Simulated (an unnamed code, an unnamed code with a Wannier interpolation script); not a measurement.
Planning a run of the unnamed code on K2NaScF6 (Fm-3m). The input:

```yaml
crystal:
  lattice:
    - [0.0, 4.23585, 4.23585]
    - [4.23585, 0.0, 4.23585]
    - [4.23585, 4.23585, 0.0]
  atoms:
    - { symbol: K, position: [0.25, 0.25, 0.25] }
    - { symbol: K, position: [0.75, 0.75, 0.75] }
    - { symbol: Na, position: [0.5, 0.5, 0.5] }
    - { symbol: Sc, position: [0.0, 0.0, 0.0] }
    - { symbol: F, position: [0.7658, 0.2342, 0.2342] }
    - { symbol: F, position: [0.2342, 0.7658, 0.2342] }
    - { symbol: F, position: [0.2342, 0.7658, 0.7658] }
    - { symbol: F, position: [0.7658, 0.2342, 0.7658] }
    - { symbol: F, position: [0.2342, 0.2342, 0.7658] }
    - { symbol: F, position: [0.7658, 0.7658, 0.2342] }
kpoints:
  mp_grid: { grid: [4, 4, 4] }
  band_path:
    path:
      - [[0.0, 0.0, 0.0], [0.5, 0.0, 0.5], [0.625, 0.25, 0.625]]
      - [[0.375, 0.375, 0.75], [0.0, 0.0, 0.0], [0.5, 0.5, 0.5], [0.5, 0.25, 0.75], [0.5, 0.0, 0.5]]
    npoints: 10
hamiltonian:
  xc: lda
scf:
  occupations: { method: fermi_dirac, width: 0.02 }
  n_extra_bands: 80
output:
  eigenvalues: true
  fatbands: true
  write_density: true
  write_potential: true
  elf: true
  volumetric_format: npy
```

```sh
dft run input.yaml --threads 4 --pin off --max-ram 18432MiB --backend cpu --events-out ev --progress --plain --runs-dir out
```

Q: How long will it take on 4 threads of Arm Neoverse V1, shared host, and how much memory?

It took 18 s; on shared hardware allow 8.9 s to 35 s. Peak host memory was 0.91 GiB. The sizes that set the cost: 2975 plane waves a state, 8 irreducible k points and 7 SCF cycles.

[Paths, hosts, dates, memory and timing lines, banners, echoed tables and standing remarks are left out of the program output.]

[Logs are printed without paths, hosts, clocks, repeated set-up lines and the standing remarks that a program may print on its own settings, such as how far it seeks lower states.]

[Runs of the session that timed out or met a known fault of the program may be left out.]

[Hosts, paths, dates, database ids (printed as entryN), source tags and the programs' standing remarks are cut or masked in the printed files.]
